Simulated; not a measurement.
# The substitutional impurity O_P in BP (F-43m) at charge +1

One charge state (+1) of a substitutional impurity in BP (F-43m), run in a cell of 54 host atoms with 1 P taken out and 1 O put in.

Calculated with an electronic-structure code; plane-wave PAW DFT, r2SCAN; relaxation and single points of a defect supercell at fixed charge in a uniform background.

### Step 1. The structure

The cell holds 54 atoms: 27 B, 26 P and 1 O. Cell: a = 9.623 Å, b = 9.623 Å, c = 9.623 Å, α = 60.0°, β = 60.0°, γ = 60.0°. It derives from BP (space group F-43m). Nearest the centre at fractional (0.250, 0.583, 0.583): O10 at 0.00 Å, B35 at 1.96 Å, B29 at 1.96 Å, B17 at 1.96 Å, B33 at 1.96 Å, P28 at 3.21 Å, P14 at 3.21 Å, P6 at 3.21 Å. The cell carries charge +1.

Structure file:

```xyz
54
Lattice="0.0000 6.8046 6.8046 6.8046 0.0000 6.8046 6.8046 6.8046 0.0000" Properties=species:S:1:pos:R:3 pbc="T T T"
B     0.0000    0.0000    0.0000
P     3.4023    3.4023    3.4023
B     2.2682    2.2682    0.0000
P     5.6705    5.6705    3.4023
B     4.5364    4.5364    0.0000
P     7.9386    7.9386    3.4023
B     2.2682    0.0000    2.2682
P     5.6705    3.4023    5.6705
B     4.5364    2.2682    2.2682
O     7.9386    5.6705    5.6705
B     6.8046    4.5364    2.2682
P    10.2068    7.9386    5.6705
B     4.5364    0.0000    4.5364
P     7.9386    3.4023    7.9386
B     6.8046    2.2682    4.5364
P    10.2068    5.6705    7.9386
B     9.0727    4.5364    4.5364
P    12.4750    7.9386    7.9386
B     0.0000    2.2682    2.2682
P     3.4023    5.6705    5.6705
B     2.2682    4.5364    2.2682
P     5.6705    7.9386    5.6705
B     4.5364    6.8046    2.2682
P     7.9386   10.2068    5.6705
B     2.2682    2.2682    4.5364
P     5.6705    5.6705    7.9386
B     4.5364    4.5364    4.5364
P     7.9386    7.9386    7.9386
B     6.8046    6.8046    4.5364
P    10.2068   10.2068    7.9386
B     4.5364    2.2682    6.8046
P     7.9386    5.6705   10.2068
B     6.8046    4.5364    6.8046
P    10.2068    7.9386   10.2068
B     9.0727    6.8046    6.8046
P    12.4750   10.2068   10.2068
B     0.0000    4.5364    4.5364
P     3.4023    7.9386    7.9386
B     2.2682    6.8046    4.5364
P     5.6705   10.2068    7.9386
B     4.5364    9.0727    4.5364
P     7.9386   12.4750    7.9386
B     2.2682    4.5364    6.8046
P     5.6705    7.9386   10.2068
B     4.5364    6.8046    6.8046
P     7.9386   10.2068   10.2068
B     6.8046    9.0727    6.8046
P    10.2068   12.4750   10.2068
B     4.5364    4.5364    9.0727
P     7.9386    7.9386   12.4750
B     6.8046    6.8046    9.0727
P    10.2068   10.2068   12.4750
B     9.0727    9.0727    9.0727
P    12.4750   12.4750   12.4750
```

The host's dielectric constants go in as inputs: 9.31 for the electrons alone, 9.42 with the ions, computed on the host (DFPT, PBEsol, on the r2SCAN cell), and a cell off the functional's own equilibrium shifts the ionic part.

The cell's shortest repeat is 9.6 Å.

### Step 2. Geometry, r2SCAN

Each atom starts 0.05 Å or so off its site in a random direction: a symmetric start keeps its symmetry, and would miss off-centre moves and Jahn–Teller distortions. Forces are taken on a 2×2×2 shifted mesh. The cell holds 1 electron fewer than the neutral one, with a uniform background that keeps it neutral on the whole.

qp1.relax/input.yaml

```yaml
crystal:
  lattice:
    - [0.0, 2.26818541, 2.26818541]
    - [2.26818541, 0.0, 2.26818541]
    - [2.26818541, 2.26818541, 0.0]
  atoms:
    - { symbol: B, position: [0.0, 0.0, 0.0] }
    - { symbol: P, position: [0.75, 0.75, 0.75] }
  supercell: [3, 3, 3]
  defects: [{ substitution: { at: 9, symbol: O } }]
total_charge: 1
basis:
  ecutwfc: 500
  xc_grid: 2
hamiltonian:
  xc: r2scan
  pseudopotentials: { kind: paw, paw: { folder: soft_1 } }
kpoints:
  mp_grid: { grid: [2, 2, 2], shift: [0.5, 0.5, 0.5] }
scf:
  occupations: { method: fixed }
  max_iter: 100
output:
  forces: true
  charged_corrections: { epsilon: 9.31, static_epsilon: 9.42 }
relax:
  f_tol: 0.02
  max_steps: 80
  random_displacement: { amplitude: 0.05, seed: 4667 }
checkpoint:
  write: "../qp1.relax.run"
  compress: false
  write_wavefunctions: true
  write_every: 100000
```

The run is started by

```bash
$ dft run input.yaml --threads 4 --pin off --max-ram 7536MiB --backend cpu --events-out ev --progress --plain --runs-dir out
```

Numbers of over 12 decimals in the logs are rounded to 6 here.

What it wrote:

```text
[... repeated set-up lines and file paths are left out, and long positions are rounded to six places ...]
Engine: dft, aarch64-unknown-linux-gnu
Pseudopotentials: kind: paw
Pseudopotential: B, paw, valence charge 3, recommended cutoff 500 eV (meta_gga), soft_1/B.paw
Pseudopotential: P, paw, valence charge 5, recommended cutoff 500 eV (meta_gga), soft_1/P.paw
Pseudopotential: O, paw, valence charge 6, recommended cutoff 500 eV (meta_gga), soft_1/O.paw
Functional definition: r2SCAN
  parameter k0 = 0.174
  parameter k1 = 0.065
  parameter a1 = 4.9479
  exchange = r2scan_x(k0 = k0, k1 = k1, a1 = a1)
  correlation = r2scan_c
Crystal: 54 atoms, lattice volume = 630.129 Å³
Basis set: ecut = 500 eV, 16049 PW (Γ), exchange–correlation on 144×144×144 points (8 copies of the dense FFT grid, shifted against one another)
Bands: 162, of which v1, the nominal top of the filled ones, is band 108 counted from 1 (107 counted from 0)
Symmetry: 1 space group operations
k-points: 4 of 8 (time reversal used)
Non-local potential: B, projectors of the file, l = 0: 2, l = 1: 2, l = 2: 1
Non-local potential: P, projectors of the file, l = 0: 2, l = 1: 2, l = 2: 1
Non-local potential: O, projectors of the file, l = 0: 2, l = 1: 2, l = 2: 1
PAW form: soft (Blöchl's): semilocal exchange-correlation on the pseudo side does not see the compensation charge
PAW frozen core: B, regenerated for the run's functional (the file was generated under x = pbe(κ = 0.804, μ = 0.219515), c = pbe(β = 0.066725))
PAW frozen core: P, regenerated for the run's functional (the file was generated under x = pbe(κ = 0.804, μ = 0.219515), c = pbe(β = 0.066725))
PAW frozen core: O, regenerated for the run's functional (the file was generated under x = pbe(κ = 0.804, μ = 0.219515), c = pbe(β = 0.066725))
PAW one-centre angular grid: B, 302 points (default); XC on 223 of its mesh's 2233 points in the sphere
PAW one-centre angular grid: P, 302 points (default); XC on 160 Gauss nodes
PAW one-centre angular grid: O, 302 points (default); XC on 160 Gauss nodes
Initial density: superposition of atomic densities (chi_scale 0.1, normalization cell, long waves kept (reshape's long-wave potential 0.46 eV rms))
Initial wavefunctions: pseudopotential atomic-orbital guess
Functional: x = r2scan, c = r2scan; τ floored in thin density (d = 2e-4 eV/Å³)
SCF iter   1: F=—  HF=-24582.045530 eV  |F-HF|=—  |Δ(HF+E_count)|=         —  Δρ=1.06e-1  dr2=1.01e2  dr2_τ=6.72e0  ethr=3.10e-3  ⟨swp⟩=6.5  Hψ=2540  notcnv=0  defer=205
preconditioner: auto → Resta (q_TF=auto, 2.282 Å⁻¹)  ε∞=4.5  [insulator: Δε(μ)=1.192 eV  Ē_g=11.642 eV  n_scr=136 (ndim 8)  ℏωp=21.7 eV  f_vac=0.000  ε∞_Penn≈4.5]
SCF iter   2: F=—  HF=-24567.727209 eV  |F-HF|=—  |Δ(HF+E_count)|=    1.43e1  Δρ=6.80e-2  dr2=2.45e1  dr2_τ=2.74e0  ethr=3.10e-3  ⟨swp⟩=4.2  Hψ=1809  notcnv=0  defer=208
SCF iter   3: F=—  HF=-24564.366893 eV  |F-HF|=—  |Δ(HF+E_count)|=    3.36e0  Δρ=2.95e-2  dr2=5.76e0  dr2_τ=5.63e-1  ethr=3.10e-3  ⟨swp⟩=4.0  Hψ=1306  notcnv=0  defer=206
SCF iter   4: F=—  HF=-24563.823625 eV  |F-HF|=—  |Δ(HF+E_count)|=   5.43e-1  Δρ=7.22e-3  dr2=3.37e-1  dr2_τ=9.04e-3  ethr=2.67e-3  ⟨swp⟩=3.0  Hψ=727  notcnv=0  defer=207
SCF iter   5: F=—  HF=-24563.837573 eV  |F-HF|=—  |Δ(HF+E_count)|=   1.39e-2  Δρ=1.53e-3  dr2=1.27e-2  dr2_τ=7.28e-4  ethr=1.56e-4  ⟨swp⟩=3.2  Hψ=1117  notcnv=0  defer=208
SCF iter   6: F=—  HF=-24563.840299 eV  |F-HF|=—  |Δ(HF+E_count)|=   2.73e-3  Δρ=2.67e-4  dr2=4.37e-4  dr2_τ=2.71e-5  ethr=5.89e-6  ⟨swp⟩=3.0  Hψ=908  notcnv=0  defer=208
SCF iter   7: F=—  HF=-24563.840191 eV  |F-HF|=—  |Δ(HF+E_count)|=   1.08e-4  Δρ=6.00e-5  dr2=2.84e-5  dr2_τ=1.35e-6  ethr=2.02e-7  ⟨swp⟩=2.8  Hψ=1029  notcnv=0  defer=208
SCF iter   8: F=-24563.840189 eV  HF=-24563.840191 eV  |F-HF|=1.71e-6  |Δ(HF+E_count)|=   2.35e-7  Δρ=1.44e-5  dr2=2.58e-6  dr2_τ=7.39e-8  ethr=4.63e-9  ⟨swp⟩=5.0  Hψ=2018  notcnv=0
SCF 1 converged in 8 iterations: F = -24563.840189 eV  dr2 = 2.58e-6
  greatest PAW one-centre occupation: 0.867 electrons in one spin orbital (limit 2), on the O atom at site 9 (counted from 0), in its partial waves of l = 0
relax step   1: F+E_penalty+E_count = -24563.84018891 eV  Δ(F+E_penalty+E_count) = +0.000e0 eV  max|allowed force component| = 2.251e0 eV/Å  Δτ_max = 0.0000 Å  (8 SCF iters, dr2 threshold 1.00e-5 eV, accepted)
[... the SCF cycles and remarks between the steps are left out from here to the last step ...]
relax step   2: F+E_penalty+E_count = -24565.13559273 eV  Δ(F+E_penalty+E_count) = -1.295e0 eV  max|allowed force component| = 9.232e-1 eV/Å  Δτ_max = 0.0694 Å  (6 SCF iters, dr2 threshold 1.00e-4 eV, accepted)
relax step   3: F+E_penalty+E_count = -24565.51150514 eV  Δ(F+E_penalty+E_count) = -3.759e-1 eV  max|allowed force component| = 4.345e-2 eV/Å  Δτ_max = 0.0913 Å  (6 SCF iters, dr2 threshold 5.33e-5 eV, accepted)
relax step   4: F+E_penalty+E_count = -24565.51150562 eV  Δ(F+E_penalty+E_count) = -4.716e-7 eV  max|allowed force component| = 4.365e-2 eV/Å  Δτ_max = 0.0000 Å  (4 SCF iters, accepted)
relax step   5: F+E_penalty+E_count = -24565.51239771 eV  Δ(F+E_penalty+E_count) = -8.921e-4 eV  max|allowed force component| = 1.783e-2 eV/Å  Δτ_max = 0.0047 Å  (6 SCF iters, accepted)
relax step   6: F+E_penalty+E_count = -24565.51259837 eV  Δ(F+E_penalty+E_count) = -2.007e-4 eV  max|allowed force component| = 2.156e-2 eV/Å  Δτ_max = 0.0023 Å  (4 SCF iters, accepted)
relax step   7: F+E_penalty+E_count = -24565.51367891 eV  Δ(F+E_penalty+E_count) = -1.081e-3 eV  max|allowed force component| = 5.167e-2 eV/Å  Δτ_max = 0.0145 Å  (6 SCF iters, accepted)
relax step   8: F+E_penalty+E_count = -24565.51578728 eV  Δ(F+E_penalty+E_count) = -2.108e-3 eV  max|allowed force component| = 8.000e-2 eV/Å  Δτ_max = 0.0163 Å  (5 SCF iters, dr2 threshold 2.67e-6 eV, accepted)
relax step   9: F+E_penalty+E_count = -24565.52096067 eV  Δ(F+E_penalty+E_count) = -5.173e-3 eV  max|allowed force component| = 1.302e-1 eV/Å  Δτ_max = 0.0258 Å  (5 SCF iters, dr2 threshold 6.40e-6 eV, accepted)
relax step  10: F+E_penalty+E_count = -24565.53418718 eV  Δ(F+E_penalty+E_count) = -1.323e-2 eV  max|allowed force component| = 2.137e-1 eV/Å  Δτ_max = 0.0431 Å  (5 SCF iters, dr2 threshold 1.69e-5 eV, accepted)
relax step  11: F+E_penalty+E_count = -24565.56543411 eV  Δ(F+E_penalty+E_count) = -3.125e-2 eV  max|allowed force component| = 3.079e-1 eV/Å  Δτ_max = 0.0634 Å  (5 SCF iters, dr2 threshold 4.57e-5 eV, accepted)
relax step  12: F+E_penalty+E_count = -24565.66345485 eV  Δ(F+E_penalty+E_count) = -9.802e-2 eV  max|allowed force component| = 3.283e-1 eV/Å  Δτ_max = 0.1721 Å  (6 SCF iters, dr2 threshold 9.48e-5 eV, accepted)
relax step  13: F+E_penalty+E_count = -24565.68502520 eV  Δ(F+E_penalty+E_count) = -2.157e-2 eV  max|allowed force component| = 2.400e-1 eV/Å  Δτ_max = 0.1951 Å  (6 SCF iters, dr2 threshold 1.00e-4 eV, accepted)
relax step  14: F+E_penalty+E_count = -24565.72629148 eV  Δ(F+E_penalty+E_count) = -4.127e-2 eV  max|allowed force component| = 2.148e-2 eV/Å  Δτ_max = 0.0937 Å  (5 SCF iters, dr2 threshold 3.08e-5 eV, accepted)
relax step  15: F+E_penalty+E_count = -24565.72629339 eV  Δ(F+E_penalty+E_count) = -1.901e-6 eV  max|allowed force component| = 2.131e-2 eV/Å  Δτ_max = 0.0000 Å  (4 SCF iters, accepted)
SCF iter   1: F=—  HF=-24565.726345 eV  |F-HF|=—  |Δ(HF+E_count)|=         —  Δρ=3.21e-4  dr2=2.78e-4  dr2_τ=2.04e-3  ethr=1.07e-6  ⟨swp⟩=5.0  Hψ=1293  notcnv=0  defer=208
SCF iter   2: F=—  HF=-24565.726616 eV  |F-HF|=—  |Δ(HF+E_count)|=   2.71e-4  Δρ=1.33e-4  dr2=4.23e-5  dr2_τ=4.20e-6  ethr=1.29e-7  ⟨swp⟩=2.0  Hψ=1117  notcnv=0  defer=208
SCF iter   3: F=—  HF=-24565.726410 eV  |F-HF|=—  |Δ(HF+E_count)|=   2.05e-4  Δρ=5.46e-5  dr2=7.96e-6  dr2_τ=1.10e-6  ethr=1.96e-8  ⟨swp⟩=2.0  Hψ=884  notcnv=0  defer=208
SCF iter   4: F=—  HF=-24565.726412 eV  |F-HF|=—  |Δ(HF+E_count)|=   1.55e-6  Δρ=1.13e-5  dr2=6.18e-7  dr2_τ=3.71e-8  ethr=3.69e-9  ⟨swp⟩=2.0  Hψ=889  notcnv=0  defer=208
SCF iter   5: F=-24565.726412 eV  HF=-24565.726412 eV  |F-HF|=8.05e-9  |Δ(HF+E_count)|=   1.67e-7  Δρ=2.97e-6  dr2=3.73e-8  dr2_τ=3.12e-9  ethr=4.63e-11  ⟨swp⟩=5.0  Hψ=2143  notcnv=0
SCF 16 converged in 5 iterations: F = -24565.726412 eV  dr2 = 3.73e-8
relax step  16: F+E_penalty+E_count = -24565.72641212 eV  Δ(F+E_penalty+E_count) = -1.187e-4 eV  max|allowed force component| = 1.173e-2 eV/Å  Δτ_max = 0.0077 Å  (5 SCF iters, accepted)
NSCF: frozen V_eff on 4 k-points
the band table was solved once a step of the walk had ended and its energy, with any forces and stress, was formed, with the checks that follow a solve (3932 applications of the Hamiltonian). They found nothing against the state; [...]
iter 1 solved again at ethr=1.73e-11 eV; its pass at ethr=3.10e-3 eV (dr2=3.73e-8 eV) is discarded
SCF iter   1: F=—  HF=-24565.726412 eV  |F-HF|=—  |Δ(HF+E_count)|=         —  Δρ=2.97e-6  dr2=3.73e-8  dr2_τ=3.12e-9  ethr=1.73e-11  ⟨swp⟩=1.0  Hψ=1812  notcnv=0
SCF iter   2: F=-24565.726412 eV  HF=-24565.726412 eV  |F-HF|=4.83e-9  |Δ(HF+E_count)|=   8.73e-9  Δρ=1.61e-6  dr2=1.24e-8  dr2_τ=6.46e-10  ethr=1.73e-11  ⟨swp⟩=3.2  Hψ=1529  notcnv=0
SCF 17 converged in 2 iterations: F = -24565.726412 eV  dr2 = 1.24e-8
NSCF: frozen V_eff on 4 k-points
the band table was solved once a step of the walk had ended and its energy, with any forces and stress, was formed, with the checks that follow a solve (2477 applications of the Hamiltonian). They found nothing against the state; [...]
SCF converged after 2 iterations
Free energy (F): -24565.726412 eV
Harris-Foulkes:  -24565.726412 eV  (|F-HF|=4.83e-9)
Internal energy: -24565.726412 eV  (E = F + TS)
E sigma→0 (E₀):  -24565.726412 eV
Fermi energy:    8.718817 eV
--- Per-component energies (eV) ---
  E_band       = 447.943070
  E_kinetic    = 3321.095374
  E_local      = -2056.691892  (includes V_loc(G=0)·N_el)
  E_nonlocal   = 1067.960410
  E_hartree    = 622.187402
  E_xc         = -2725.224107
  E_vxc        = -2953.936992  (∫ρ·V_xc dr)
  E_paw        = -17028.366451  (= ΣΔE_a)
  E_vpaw       = -310.859338  (= ΣTr[D̂ρ^β])
  E_aug_tail   = 0.000272  (compensation charges beyond the density's cutoff)
  E_vtau       = 136.001017  (kinetic-family band-sum trace: ∫τ·v_τ [+ j·A + Jᵃ·Aᵃ] dr)
  E_ewald      = -7763.795640
  E_core_change = -2.891780  (= ΣΔE_core)
  E_smearing   = -0.000000  (= −TS)
  E_closure    = 0.000000  (closes the sum)
  E_deformation_potential = 16.017034  (in the stress; not in F)
  Σ components = -24565.726412   (vs F -24565.726412, Δ=0.00e0)
--- Forces (eV/Å), atoms counted from 1 ---
  atom   1  B     -0.00003252    -0.00008843    -0.00010746
  atom   2  P      0.00193578     0.00045966     0.00037234
  [... 5 atoms left out ...]
  atom   8  P      0.00379423     0.00341194     0.00168154
  [... 1 atom left out ...]
  atom  10  O     -0.01152633    -0.01131913    -0.01173460
  [... 3 atoms left out ...]
  atom  14  P      0.00040752     0.00069522    -0.00054571
  [... 1 atom left out ...]
  atom  16  P      0.00616946     0.00151717     0.00602573
  atom  17  B      0.00050898    -0.00410212    -0.00419437
  [... 4 atoms left out ...]
  atom  22  P      0.00085681    -0.00049329     0.00035742
  [... 3 atoms left out ...]
  atom  26  P      0.00075186     0.00039728    -0.00041016
  [... 2 atoms left out ...]
  atom  29  B     -0.00445638     0.00100695    -0.00427293
  [... 3 atoms left out ...]
  atom  33  B     -0.00444829    -0.00424000     0.00090936
  [... 1 atom left out ...]
  atom  35  B     -0.00795176    -0.00814560    -0.00767165
  [... 19 atoms left out ...]
  max |Σ_I F_I| component: 1.44e-3 eV/Å
--- Charged-cell corrections in eV (Makov–Payne, q = +1.000 e, ε = 9.420) ---
  F (periodic)     = -24565.726412  (uncorrected; the corrections below are reported, never added to it)
  E_corr1          = +0.257494  (monopole, q²α_M/2εL)
  F Makov-Payne    = -24565.468918  (F + E_corr1; no measured alignment; for a localised charge, not one spread in a band: unchecked)
  no potential alignment in this run, which stands beside a crystal: run the host's input off dft write-host-input, and read the two finished runs by dft place-levels (neither reads a slab, a wire or a sheet, whose cell leaves a vacuum)
--- Band table (eV) ---
  k-point 0: bands = ["-12.9363", "-6.9626", "-5.9429", "-5.3715", [... 154 left out ...] "15.0696", "15.4842", "15.7356", "15.7356"]
  k-point 1: bands = ["-12.9362", "-6.6311", "-6.3260", "-5.8951", [... 154 left out ...] "15.3876", "15.3931", "15.5138", "15.5622"]
  [... further k-points left out ...]
--- Relaxed structure (16 steps of the walk, 16 accepted, 0 SCFs on fresh bases) ---
  F+E_penalty+E_count = -24565.72641212 eV   max|allowed force component| = 1.173e-2 eV/Å
  atoms:
    - { symbol: B, position: [-0.000390, -0.000395, -0.000186] }
    - { symbol: P, position: [0.248936, 0.248477, 0.248685] }
    [... 5 atoms left out ...]
    - { symbol: P, position: [0.247165, 0.580184, 0.252849] }
    [... 1 atom left out ...]
    - { symbol: O, position: [0.236076, 0.569103, 0.569305] }
    [... 3 atoms left out ...]
    - { symbol: P, position: [0.247444, 0.911418, 0.256853] }
    [... 1 atom left out ...]
    - { symbol: P, position: [0.248685, 0.921182, 0.581917] }
    - { symbol: B, position: [0.022730, 0.653610, 0.653817] }
    [... 4 atoms left out ...]
    - { symbol: P, position: [0.578392, 0.256644, 0.580676] }
    [... 3 atoms left out ...]
    - { symbol: P, position: [0.578391, 0.580468, 0.256854] }
    [... 2 atoms left out ...]
    - { symbol: B, position: [0.320580, 0.355765, 0.653813] }
    [... 3 atoms left out ...]
    - { symbol: B, position: [0.320579, 0.653605, 0.355972] }
    [... 1 atom left out ...]
    - { symbol: B, position: [0.348696, 0.681718, 0.681932] }
    [... 19 atoms left out ...]
```

Elapsed: 5.9 min, on 4 threads of Arm Neoverse V1, shared host; peak memory 3 GiB; 23 min of CPU time.

Relaxation path:

```csv
step,energy less that of the first step (eV),largest force component (eV/Å)
1,0.0000,2.2511
2,-1.2954,0.9232
3,-1.6713,0.0435
4,-1.6713,0.0437
5,-1.6722,0.0178
6,-1.6724,0.0216
7,-1.6735,0.0517
8,-1.6756,0.0800
9,-1.6808,0.1302
10,-1.6940,0.2137
11,-1.7252,0.3079
12,-1.8233,0.3283
13,-1.8448,0.2400
14,-1.8861,0.0215
15,-1.8861,0.0213
16,-1.8862,0.0117
```

The atoms that moved most (Å, from the sites as typed, ahead of the random displacement, the mean shift of all atoms taken out):

```csv
atom,dx,dy,dz,length
B35,0.212,0.212,0.212,0.367
O10,-0.187,-0.187,-0.187,0.324
B29,0.071,-0.171,0.071,0.198
B33,0.071,0.071,-0.171,0.198
B17,-0.171,0.071,0.071,0.198
P6,0.016,-0.048,0.033,0.061
P26,0.033,0.016,-0.048,0.061
P22,0.033,-0.048,0.016,0.061
```

The largest force component ends at 0.0117 eV/Å, within the tolerance of 0.02 eV/Å. The energy fell by 1.89 eV, counted from the randomly displaced start.

Neighbours of O10 at the end:

```csv
atom,distance (Å)
B33,1.691
B29,1.691
B17,1.691
B35,2.655
P46,2.942
P8,2.942
P4,2.943
P26,3.167
P14,3.167
P52,3.167
P22,3.167
P6,3.167
P48,3.167
```

(Continued in part 2 of 2.)

[Logs are printed without paths, hosts, clocks, repeated set-up lines and the standing remarks that a program may print on its own settings, such as how far it seeks lower states.]

[Hosts, paths, dates, database ids (printed as entryN), source tags and the programs' standing remarks are cut or masked in the printed files.]

[A defect's name tells the site on which it was built; relaxed atoms can leave that site.]

[For some hosts the program warned that the k-mesh of the response run may be too coarse for force constants and the static dielectric constant; such warnings are not shown here.]
